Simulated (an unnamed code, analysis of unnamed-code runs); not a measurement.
# A hop of O in SnO2 (P4_2/mnm), charge 0

Aim: the barrier of one jump in SnO2 (P4_2/mnm) at charge 0: V_O hop (2.6 Å). The model is a cell of 72 host atoms with 1 O taken out; O is the atom that moves.

Method: plane-wave PAW DFT, PBEsol; nudged elastic band between two relaxed defect structures; PAW set soft_1, in the unnamed code.

## (1) The starting structure

The cell holds 71 atoms: 24 Sn and 47 O. Its edges and angles: a = 9.536 Å, b = 9.536 Å, c = 9.636 Å, α = 90.0°, β = 90.0°, γ = 90.0°. It derives from SnO2 (space group P4_2/mnm). Nearest the centre at fractional (0.500, 0.500, 0.500): O44 at 1.31 Å, Sn67 at 1.61 Å, Sn61 at 1.61 Å, O70 at 2.62 Å, O18 at 2.62 Å, O12 at 2.62 Å, O64 at 2.62 Å, Sn25 at 3.37 Å.

The cell's shortest repeat is 9.5 Å.

## (2) Relaxation of the start point, charge 0

The ends come first: from an unrelaxed start the top is counted from too high an energy, and the barrier comes out too low. Small random displacements break the symmetry of the ideal sites, so that the defect can distort if it gains by it.

Contents of q0.start/input.yaml:

```yaml
crystal:
  lattice:
    - [9.53562392, 0.0, 0.0]
    - [0.0, 9.53562392, 0.0]
    - [0.0, 0.0, 9.63570775]
  atoms:
    - { symbol: Sn, position: [0.25, 0.25, 0.16666667] }
    - { symbol: Sn, position: [0.0, 0.0, 0.0] }
    - { symbol: O, position: [0.09686392, 0.40313608, 0.16666667] }
    - { symbol: O, position: [0.40313608, 0.09686392, 0.16666667] }
    - { symbol: O, position: [0.15313608, 0.15313608, 0.0] }
    - { symbol: O, position: [0.34686392, 0.34686392, 0.0] }
    - { symbol: Sn, position: [0.25, 0.25, 0.5] }
    - { symbol: Sn, position: [0.0, 0.0, 0.33333333] }
    - { symbol: O, position: [0.09686392, 0.40313608, 0.5] }
    - { symbol: O, position: [0.40313608, 0.09686392, 0.5] }
    - { symbol: O, position: [0.15313608, 0.15313608, 0.33333333] }
    - { symbol: O, position: [0.34686392, 0.34686392, 0.33333333] }
    - { symbol: Sn, position: [0.25, 0.25, 0.83333333] }
    - { symbol: Sn, position: [0.0, 0.0, 0.66666667] }
    - { symbol: O, position: [0.09686392, 0.40313608, 0.83333333] }
    - { symbol: O, position: [0.40313608, 0.09686392, 0.83333333] }
    - { symbol: O, position: [0.15313608, 0.15313608, 0.66666667] }
    - { symbol: O, position: [0.34686392, 0.34686392, 0.66666667] }
    - { symbol: Sn, position: [0.25, 0.75, 0.16666667] }
    - { symbol: Sn, position: [0.0, 0.5, 0.0] }
    - { symbol: O, position: [0.09686392, 0.90313608, 0.16666667] }
    - { symbol: O, position: [0.40313608, 0.59686392, 0.16666667] }
    - { symbol: O, position: [0.15313608, 0.65313608, 0.0] }
    - { symbol: O, position: [0.34686392, 0.84686392, 0.0] }
    - { symbol: Sn, position: [0.25, 0.75, 0.5] }
    - { symbol: Sn, position: [0.0, 0.5, 0.33333333] }
    - { symbol: O, position: [0.09686392, 0.90313608, 0.5] }
    - { symbol: O, position: [0.15313608, 0.65313608, 0.33333333] }
    - { symbol: O, position: [0.34686392, 0.84686392, 0.33333333] }
    - { symbol: Sn, position: [0.25, 0.75, 0.83333333] }
    - { symbol: Sn, position: [0.0, 0.5, 0.66666667] }
    - { symbol: O, position: [0.09686392, 0.90313608, 0.83333333] }
    - { symbol: O, position: [0.40313608, 0.59686392, 0.83333333] }
    - { symbol: O, position: [0.15313608, 0.65313608, 0.66666667] }
    - { symbol: O, position: [0.34686392, 0.84686392, 0.66666667] }
    - { symbol: Sn, position: [0.75, 0.25, 0.16666667] }
    - { symbol: Sn, position: [0.5, 0.0, 0.0] }
    - { symbol: O, position: [0.59686392, 0.40313608, 0.16666667] }
    - { symbol: O, position: [0.90313608, 0.09686392, 0.16666667] }
    - { symbol: O, position: [0.65313608, 0.15313608, 0.0] }
    - { symbol: O, position: [0.84686392, 0.34686392, 0.0] }
    - { symbol: Sn, position: [0.75, 0.25, 0.5] }
    - { symbol: Sn, position: [0.5, 0.0, 0.33333333] }
    - { symbol: O, position: [0.59686392, 0.40313608, 0.5] }
    - { symbol: O, position: [0.90313608, 0.09686392, 0.5] }
    - { symbol: O, position: [0.65313608, 0.15313608, 0.33333333] }
    - { symbol: O, position: [0.84686392, 0.34686392, 0.33333333] }
    - { symbol: Sn, position: [0.75, 0.25, 0.83333333] }
    - { symbol: Sn, position: [0.5, 0.0, 0.66666667] }
    - { symbol: O, position: [0.59686392, 0.40313608, 0.83333333] }
    - { symbol: O, position: [0.90313608, 0.09686392, 0.83333333] }
    - { symbol: O, position: [0.65313608, 0.15313608, 0.66666667] }
    - { symbol: O, position: [0.84686392, 0.34686392, 0.66666667] }
    - { symbol: Sn, position: [0.75, 0.75, 0.16666667] }
    - { symbol: Sn, position: [0.5, 0.5, 0.0] }
    - { symbol: O, position: [0.59686392, 0.90313608, 0.16666667] }
    - { symbol: O, position: [0.90313608, 0.59686392, 0.16666667] }
    - { symbol: O, position: [0.65313608, 0.65313608, 0.0] }
    - { symbol: O, position: [0.84686392, 0.84686392, 0.0] }
    - { symbol: Sn, position: [0.75, 0.75, 0.5] }
    - { symbol: Sn, position: [0.5, 0.5, 0.33333333] }
    - { symbol: O, position: [0.59686392, 0.90313608, 0.5] }
    - { symbol: O, position: [0.90313608, 0.59686392, 0.5] }
    - { symbol: O, position: [0.65313608, 0.65313608, 0.33333333] }
    - { symbol: O, position: [0.84686392, 0.84686392, 0.33333333] }
    - { symbol: Sn, position: [0.75, 0.75, 0.83333333] }
    - { symbol: Sn, position: [0.5, 0.5, 0.66666667] }
    - { symbol: O, position: [0.59686392, 0.90313608, 0.83333333] }
    - { symbol: O, position: [0.90313608, 0.59686392, 0.83333333] }
    - { symbol: O, position: [0.65313608, 0.65313608, 0.66666667] }
    - { symbol: O, position: [0.84686392, 0.84686392, 0.66666667] }
basis:
  ecutwfc: 420
  xc_grid: 2
hamiltonian:
  xc: pbesol
  pseudopotentials: { kind: paw, paw: { folder: soft_1 }, xc_functional: pbe }
kpoints:
  mp_grid: { grid: [1, 1, 1], shift: [0.25, 0.25, 0.25] }
scf:
  occupations: { method: fixed }
  max_iter: 120
output:
  forces: true
relax:
  f_tol: 0.02
  max_steps: 70
  random_displacement: { amplitude: 0.03, seed: 656 }
```

The run is started by

```sh
$ dft run input.yaml --threads 4 --pin off --max-ram 8478MiB --backend cpu --events-out ev --progress --plain --runs-dir out
```

Numbers of over 12 decimals in the logs are rounded to 6 here.

Output:

```text
[... repeated set-up lines and file paths are left out, and long positions are rounded to six places ...]
The last accepted step is kept in <dir> (removed where the run ends without a failure and the disk answers)
Engine: dft, aarch64-unknown-linux-gnu
Pseudopotentials: kind: paw
Pseudopotential: Sn, paw, valence charge 14, recommended cutoff 420 eV (normal), soft_1/Sn.paw
Pseudopotential: O, paw, valence charge 6, recommended cutoff 420 eV (normal), soft_1/O.paw
Functional definition: PBEsol
  exchange = pbesol_x
  correlation = pbesol_c
Crystal: 71 atoms, lattice volume = 876.157 Å³
Basis set: ecut = 420 eV, 17081 PW (Γ), exchange–correlation on 128×128×144 points (8 copies of the dense FFT grid, shifted against one another)
Bands: 380, of which v1, the nominal top of the filled ones, is band 309 counted from 1 (308 counted from 0)
Symmetry: 1 space group operations
k-points: 1
Non-local potential: Sn, projectors of the file, l = 0: 2, l = 1: 2, l = 2: 2, l = 3: 1
Non-local potential: O, projectors of the file, l = 0: 2, l = 1: 2, l = 2: 1
PAW form: soft (Blöchl's): semilocal exchange-correlation on the pseudo side does not see the compensation charge
PAW frozen core: Sn, regenerated for the run's functional, and the local potential with it (the file was generated under x = pbe(κ = 0.804, μ = 0.219515), c = pbe(β = 0.066725))
PAW frozen core: O, regenerated for the run's functional, and the local potential with it (the file was generated under x = pbe(κ = 0.804, μ = 0.219515), c = pbe(β = 0.066725))
PAW one-centre angular grid: Sn, 590 points (default); XC on 64 Gauss nodes
PAW one-centre angular grid: O, 110 points (default); XC on 64 Gauss nodes
Initial density: superposition of atomic densities (chi_scale 0.1, normalization cell, long waves kept (reshape's long-wave potential 0.24 eV rms))
Initial wavefunctions: pseudopotential atomic-orbital guess
Functional: x = pbesol(κ = 0.804, μ = 0.123457), c = pbesol(β = 0.046)
SCF iter   1: F=—  HF=-169162.559701 eV  |F-HF|=—  |Δ(HF+E_count)|=         —  Δρ=6.74e-2  dr2=2.98e1  ethr=3.10e-3  ⟨swp⟩=4.0  Hψ=1224  notcnv=0  defer=68
preconditioner: auto → Resta (q_TF=auto, 2.574 Å⁻¹)  ε∞=3.5  [insulator: Δε(μ)=1.563 eV  Ē_g=19.747 eV  n_scr=250 (ndim 8)  ℏωp=31.2 eV  f_vac=0.000  ε∞_Penn≈3.5]
SCF iter   2: F=—  HF=-169156.797470 eV  |F-HF|=—  |Δ(HF+E_count)|=    5.76e0  Δρ=3.42e-2  dr2=5.46e0  ethr=3.10e-3  ⟨swp⟩=3.0  Hψ=725  notcnv=0  defer=68
SCF iter   3: F=—  HF=-169156.054216 eV  |F-HF|=—  |Δ(HF+E_count)|=   7.43e-1  Δρ=1.01e-2  dr2=8.67e-1  ethr=8.83e-4  ⟨swp⟩=3.0  Hψ=628  notcnv=0  defer=68
SCF iter   4: F=—  HF=-169155.964612 eV  |F-HF|=—  |Δ(HF+E_count)|=   8.96e-2  Δρ=2.26e-3  dr2=3.33e-2  ethr=1.40e-4  ⟨swp⟩=2.0  Hψ=474  notcnv=0  defer=69
SCF iter   5: F=—  HF=-169155.983893 eV  |F-HF|=—  |Δ(HF+E_count)|=   1.93e-2  Δρ=1.03e-3  dr2=7.67e-3  ethr=5.39e-6  ⟨swp⟩=2.0  Hψ=490  notcnv=0  defer=69
SCF iter   6: F=—  HF=-169155.986613 eV  |F-HF|=—  |Δ(HF+E_count)|=   2.72e-3  Δρ=6.06e-4  dr2=2.80e-3  ethr=1.24e-6  ⟨swp⟩=2.0  Hψ=502  notcnv=0  defer=69
SCF iter   7: F=—  HF=-169155.986677 eV  |F-HF|=—  |Δ(HF+E_count)|=   6.40e-5  Δρ=1.79e-4  dr2=2.57e-4  ethr=4.52e-7  ⟨swp⟩=2.0  Hψ=435  notcnv=0  defer=69
SCF iter   8: F=—  HF=-169155.986721 eV  |F-HF|=—  |Δ(HF+E_count)|=   4.40e-5  Δρ=7.53e-5  dr2=4.38e-5  ethr=4.16e-8  ⟨swp⟩=2.0  Hψ=500  notcnv=0  defer=69
SCF iter   9: F=-169155.986720 eV  HF=-169155.986720 eV  |F-HF|=6.56e-7  |Δ(HF+E_count)|=   1.62e-6  Δρ=1.27e-5  dr2=1.43e-6  ethr=1.62e-9  ⟨swp⟩=4.0  Hψ=1144  notcnv=0
SCF 1 converged in 9 iterations: F = -169155.986720 eV  dr2 = 1.43e-6
  greatest PAW one-centre occupation: 0.997 electrons in one spin orbital (limit 2), on the Sn atom at site 54 (counted from 0), in its partial waves of l = 2
relax step   1: F+E_penalty+E_count = -169155.98672029 eV  Δ(F+E_penalty+E_count) = +0.000e0 eV  max|allowed force component| = 1.059e0 eV/Å  Δτ_max = 0.0000 Å  (9 SCF iters, dr2 threshold 1.00e-5 eV, accepted)
[... the SCF cycles and remarks between the steps are left out from here to the last step ...]
relax step   2: F+E_penalty+E_count = -169156.47347604 eV  Δ(F+E_penalty+E_count) = -4.868e-1 eV  max|allowed force component| = 3.629e-1 eV/Å  Δτ_max = 0.0706 Å  (6 SCF iters, dr2 threshold 7.01e-5 eV, accepted)
relax step   3: F+E_penalty+E_count = -169156.56467165 eV  Δ(F+E_penalty+E_count) = -9.120e-2 eV  max|allowed force component| = 2.950e-2 eV/Å  Δτ_max = 0.0332 Å  (7 SCF iters, dr2 threshold 8.23e-6 eV, accepted)
relax step   4: F+E_penalty+E_count = -169156.56556057 eV  Δ(F+E_penalty+E_count) = -8.889e-4 eV  max|allowed force component| = 2.527e-2 eV/Å  Δτ_max = 0.0045 Å  (6 SCF iters, accepted)
SCF iter   1: F=—  HF=-169156.565226 eV  |F-HF|=—  |Δ(HF+E_count)|=         —  Δρ=3.45e-4  dr2=6.75e-4  ethr=8.56e-7  ⟨swp⟩=4.0  Hψ=733  notcnv=0  defer=69
SCF iter   2: F=—  HF=-169156.565061 eV  |F-HF|=—  |Δ(HF+E_count)|=   1.65e-4  Δρ=1.57e-4  dr2=1.04e-4  ethr=1.09e-7  ⟨swp⟩=2.0  Hψ=719  notcnv=0  defer=68
SCF iter   3: F=—  HF=-169156.565048 eV  |F-HF|=—  |Δ(HF+E_count)|=   1.34e-5  Δρ=6.36e-5  dr2=2.58e-5  ethr=1.68e-8  ⟨swp⟩=2.0  Hψ=625  notcnv=0  defer=64
SCF iter   4: F=—  HF=-169156.565967 eV  |F-HF|=—  |Δ(HF+E_count)|=   9.19e-4  Δρ=2.38e-5  dr2=3.92e-6  ethr=4.17e-9  ⟨swp⟩=2.0  Hψ=581  notcnv=0  defer=64
SCF iter   5: F=—  HF=-169156.565967 eV  |F-HF|=—  |Δ(HF+E_count)|=   3.08e-7  Δρ=8.99e-6  dr2=6.45e-7  ethr=6.34e-10  ⟨swp⟩=2.0  Hψ=581  notcnv=0  defer=64
SCF iter   6: F=-169156.565967 eV  HF=-169156.565967 eV  |F-HF|=2.11e-8  |Δ(HF+E_count)|=   7.53e-8  Δρ=3.00e-6  dr2=7.27e-8  ethr=1.62e-11  ⟨swp⟩=3.0  Hψ=1579  notcnv=0
SCF 5 converged in 6 iterations: F = -169156.565967 eV  dr2 = 7.27e-8
relax step   5: F+E_penalty+E_count = -169156.56596723 eV  Δ(F+E_penalty+E_count) = -4.067e-4 eV  max|allowed force component| = 1.396e-2 eV/Å  Δτ_max = 0.0064 Å  (6 SCF iters, accepted)
SCF converged after 6 iterations
Free energy (F): -169156.565967 eV
Harris-Foulkes:  -169156.565967 eV  (|F-HF|=2.11e-8)
Internal energy: -169156.565967 eV  (E = F + TS)
E sigma→0 (E₀):  -169156.565967 eV
Fermi energy:    10.051479 eV
--- Per-component energies (eV) ---
  E_band       = -1657.496491
  E_kinetic    = 12011.501050
  E_local      = -38538.007605  (includes V_loc(G=0)·N_el)
  E_nonlocal   = 6018.423670
  E_hartree    = 17484.624402
  E_xc         = -6292.349578
  E_vxc        = -6173.249877  (∫ρ·V_xc dr)
  E_paw        = -110589.399505  (= ΣΔE_a)
  E_vpaw       = -9945.456257  (= ΣTr[D̂ρ^β])
  E_aug_tail   = 0.045945  (compensation charges beyond the density's cutoff)
  E_ewald      = -49259.899027
  E_core_change = 8.494681  (= ΣΔE_core)
  E_smearing   = -0.000000  (= −TS)
  E_closure    = -0.000000  (closes the sum)
  Σ components = -169156.565967   (vs F -169156.565967, Δ=0.00e0)
--- Forces (eV/Å), atoms counted from 1 ---
  atom   1  Sn    -0.00020655     0.00071932    -0.00205976
  atom   2  Sn     0.00231723    -0.00158362    -0.00007989
  [... 4 atoms left out ...]
  atom   7  Sn    -0.00278287     0.00355908     0.00205765
  [... 4 atoms left out ...]
  atom  12  O      0.00262556     0.00128103    -0.00232363
  [... 5 atoms left out ...]
  atom  18  O     -0.00134809    -0.00368339     0.00181526
  [... 6 atoms left out ...]
  atom  25  Sn    -0.01396132     0.01382631     0.00055189
  [... 18 atoms left out ...]
  atom  44  O      0.00765757    -0.00991583    -0.00184008
  [... 15 atoms left out ...]
  atom  60  Sn    -0.00370979     0.00224711    -0.00112382
  atom  61  Sn    -0.00235535    -0.00003771     0.00301646
  [... 2 atoms left out ...]
  atom  64  O     -0.00054806     0.00044228    -0.00071447
  [... 2 atoms left out ...]
  atom  67  Sn    -0.00814324     0.00713795    -0.00500648
  [... 2 atoms left out ...]
  atom  70  O      0.00332481    -0.00019105     0.00317223
  [... 1 atom left out ...]
  max |Σ_I F_I| component: 1.73e-5 eV/Å
--- Relaxed structure (5 steps of the walk, 5 accepted, 0 SCFs on fresh bases) ---
  F+E_penalty+E_count = -169156.56596723 eV   max|allowed force component| = 1.396e-2 eV/Å
  atoms:
    - { symbol: Sn, position: [0.249593, 0.249785, 0.167038] }
    - { symbol: Sn, position: [0.000208, -0.000350, 0.000418] }
    [... 4 atoms left out ...]
    - { symbol: Sn, position: [0.248494, 0.247485, 0.500483] }
    [... 4 atoms left out ...]
    - { symbol: O, position: [0.343994, 0.347712, 0.335326] }
    [... 5 atoms left out ...]
    - { symbol: O, position: [0.343817, 0.348559, 0.665616] }
    [... 6 atoms left out ...]
    - { symbol: Sn, position: [0.249795, 0.750060, 0.500371] }
    [... 18 atoms left out ...]
    - { symbol: O, position: [0.597141, 0.402823, 0.500448] }
    [... 15 atoms left out ...]
    - { symbol: Sn, position: [0.752377, 0.751360, 0.500310] }
    - { symbol: Sn, position: [0.497531, 0.502107, 0.335539] }
    [... 2 atoms left out ...]
    - { symbol: O, position: [0.651374, 0.656082, 0.335178] }
    [... 2 atoms left out ...]
    - { symbol: Sn, position: [0.498118, 0.501992, 0.665555] }
    [... 2 atoms left out ...]
    - { symbol: O, position: [0.652021, 0.655884, 0.665479] }
    [... 1 atom left out ...]
```

Elapsed: 77 s, on 4 threads of Arm Neoverse V1, shared host; peak memory 1.8 GiB.

Relaxation path:

```csv
step,energy less that of the first step (eV),largest force component (eV/Å)
1,0.0000,1.0593
2,-0.4868,0.3629
3,-0.5780,0.0295
4,-0.5788,0.0253
5,-0.5792,0.0140
```

The atoms that moved most (Å, from the sites as typed, ahead of the random displacement, the mean shift of all atoms taken out):

```csv
atom,dx,dy,dz,length
O29,0.044,-0.042,0.007,0.061
O34,0.042,-0.043,-0.008,0.061
O35,0.037,-0.037,-0.005,0.052
O28,0.036,-0.036,0.004,0.051
O18,-0.030,0.018,-0.014,0.038
O64,-0.018,0.030,0.014,0.038
Sn61,-0.024,0.022,0.017,0.037
O70,-0.011,0.028,-0.015,0.034
```

Neighbours of O44 at the end:

```csv
atom,distance (Å)
Sn42,2.076
Sn67,2.078
Sn61,2.079
O52,2.923
O47,2.924
O53,2.926
O46,2.927
O70,2.937
O12,2.938
O64,2.939
O18,2.939
```

Read from the output:

```yaml
free_energy: -169156.5660 eV
r_m_s_move_of_the_farther_half_of_the_atoms: 0.01118 Å
largest_move_from_the_ideal_geometry_of_this_structure_a_common_shift_of_the_far_atoms_taken_out: 0.05563 Å
```

The relaxation gained 0.579 eV and ended with a largest force component of 0.014 eV/Å.

## (3) Relaxation of the end point, charge 0

The end point is relaxed in the same cell and settings, so that the two energies compare. Atoms more than 3.2 Å from the middle of the hop start where the first relaxation left them, the nearer ones on or close to their ideal places, with small random displacements.

Contents of q0.end/input.yaml:

```yaml
crystal:
  lattice:
    - [9.53562392, 0.0, 0.0]
    - [0.0, 9.53562392, 0.0]
    - [0.0, 0.0, 9.63570775]
  atoms:
    - { symbol: Sn, position: [0.24956025, 0.24997295, 0.16663121] }
    - { symbol: Sn, position: [0.00017479, -0.00016182, 1.06e-05] }
[... 4 atom lines left out ...]
    - { symbol: Sn, position: [0.24846051, 0.24767304, 0.50007543] }
[... 4 atom lines left out ...]
    - { symbol: O, position: [0.34686392, 0.34686392, 0.33333333] }
[... 5 atom lines left out ...]
    - { symbol: O, position: [0.34686392, 0.34686392, 0.66666667] }
[... 6 atom lines left out ...]
    - { symbol: Sn, position: [0.24976163, 0.75024788, 0.49996323] }
[... 12 atom lines left out ...]
    - { symbol: O, position: [0.59568543, 0.40446082, 0.16950672] }
[... 3 atom lines left out ...]
    - { symbol: Sn, position: [0.7509691, 0.24905601, 0.50001663] }
[... 1 atom line left out ...]
    - { symbol: O, position: [0.402986, 0.597014, 0.5] }
[... 15 atom lines left out ...]
    - { symbol: Sn, position: [0.75234347, 0.75154721, 0.49990265] }
    - { symbol: Sn, position: [0.5, 0.5, 0.33333333] }
[... 2 atom lines left out ...]
    - { symbol: O, position: [0.65313608, 0.65313608, 0.33333333] }
[... 2 atom lines left out ...]
    - { symbol: Sn, position: [0.5, 0.5, 0.66666667] }
[... 2 atom lines left out ...]
    - { symbol: O, position: [0.65313608, 0.65313608, 0.66666667] }
    - { symbol: O, position: [0.84794003, 0.84731907, 0.6670015] }
basis:
  ecutwfc: 420
  xc_grid: 2
hamiltonian:
  xc: pbesol
  pseudopotentials: { kind: paw, paw: { folder: soft_1 }, xc_functional: pbe }
kpoints:
  mp_grid: { grid: [1, 1, 1], shift: [0.25, 0.25, 0.25] }
scf:
  occupations: { method: fixed }
  max_iter: 120
output:
  forces: true
relax:
  f_tol: 0.02
  max_steps: 70
  random_displacement: { amplitude: 0.01, seed: 656 }
```

Output:

```text
[...]
Crystal: 71 atoms, lattice volume = 876.157 Å³
Basis set: ecut = 420 eV, 17081 PW (Γ), exchange–correlation on 128×128×144 points (8 copies of the dense FFT grid, shifted against one another)
Bands: 380, of which v1, the nominal top of the filled ones, is band 309 counted from 1 (308 counted from 0)
Symmetry: 1 space group operations
k-points: 1
[...]
SCF iter   1: F=—  HF=-169162.899663 eV  |F-HF|=—  |Δ(HF+E_count)|=         —  Δρ=6.74e-2  dr2=2.96e1  ethr=3.10e-3  ⟨swp⟩=4.0  Hψ=1225  notcnv=0  defer=69
[...]
SCF iter   9: F=-169156.378646 eV  HF=-169156.378646 eV  |F-HF|=4.93e-7  |Δ(HF+E_count)|=   2.94e-6  Δρ=1.25e-5  dr2=1.35e-6  ethr=1.62e-9  ⟨swp⟩=4.0  Hψ=1144  notcnv=0
SCF 1 converged in 9 iterations: F = -169156.378646 eV  dr2 = 1.35e-6
[...]
F+E_penalty+E_count = -169156.56614787 eV   max|allowed force component| = 9.751e-3 eV/Å
  atoms:
    - { symbol: Sn, position: [0.250226, 0.249214, 0.166766] }
    - { symbol: Sn, position: [5.43298749692402e-5, -0.000109, 0.000144] }
[...]
- { symbol: Sn, position: [0.247949, 0.248078, 0.500228] }
[...]
- { symbol: O, position: [0.348139, 0.343653, 0.335050] }
[...]
- { symbol: O, position: [0.348915, 0.343429, 0.665352] }
[...]
- { symbol: Sn, position: [0.249468, 0.750484, 0.500145] }
[...]
- { symbol: Sn, position: [0.751022, 0.248931, 0.500143] }
    [... 1 atom left out ...]
    - { symbol: O, position: [0.403210, 0.596730, 0.500144] }
    [... 16 atoms left out ...]
    - { symbol: Sn, position: [0.502563, 0.497142, 0.335231] }
    [... 2 atoms left out ...]
    - { symbol: O, position: [0.656520, 0.651035, 0.334938] }
    [... 2 atoms left out ...]
    - { symbol: Sn, position: [0.502808, 0.497386, 0.665058] }
    [... 2 atoms left out ...]
    - { symbol: O, position: [0.656297, 0.651809, 0.665234] }
    [... 1 atom left out ...]
[key lines of the parts left out:]
SCF converged after 6 iterations
Free energy (F): -169156.566148 eV
Fermi energy:    10.053047 eV
```

The job ended after 1.8 min (4 threads; peak memory 1.8 GiB).

The steps of the relaxation:

```csv
step,energy less that of the first step (eV),largest force component (eV/Å)
1,0.0000,0.6549
2,-0.1559,0.1682
3,-0.1827,0.1094
4,-0.1833,0.1061
5,-0.1808,0.1046
6,-0.1872,0.0221
7,-0.1875,0.0098
```

Relaxation step 5 was tried and not accepted.

The atoms that moved most (Å, from the sites as typed, ahead of the random displacement):

```csv
atom,dx,dy,dz,length
O47,-0.042,0.045,0.009,0.063
O52,-0.044,0.042,-0.010,0.061
O29,-0.044,0.041,-0.009,0.061
O34,-0.041,0.044,0.009,0.060
O53,-0.039,0.041,-0.008,0.056
O46,-0.040,0.038,0.008,0.056
O35,-0.040,0.038,0.008,0.055
O28,-0.037,0.039,-0.007,0.054
```

Neighbours of O44 at the end:

```csv
atom,distance (Å)
Sn25,2.073
Sn61,2.080
Sn67,2.080
O34,2.924
O29,2.924
O28,2.927
O35,2.927
O12,2.938
O70,2.938
O18,2.939
O64,2.939
```

Numbers from this step:

```yaml
free_energy: -169156.5661 eV
r_m_s_move_of_the_farther_half_of_the_atoms: 0.01157 Å
largest_move_from_the_ideal_geometry_of_this_structure_a_common_shift_of_the_far_atoms_taken_out: 0.05712 Å
```

The relaxation gained 0.188 eV and ended with a largest force component of 0.0098 eV/Å. The end lies within 1 meV of the start.

[end of part 1 of 4]

[Logs are printed without paths, hosts, clocks, repeated set-up lines and the standing remarks that a program may print on its own settings, such as how far it seeks lower states.]

[Hosts, paths, dates, database ids (printed as entryN), source tags and the programs' standing remarks are cut or masked in the printed files.]
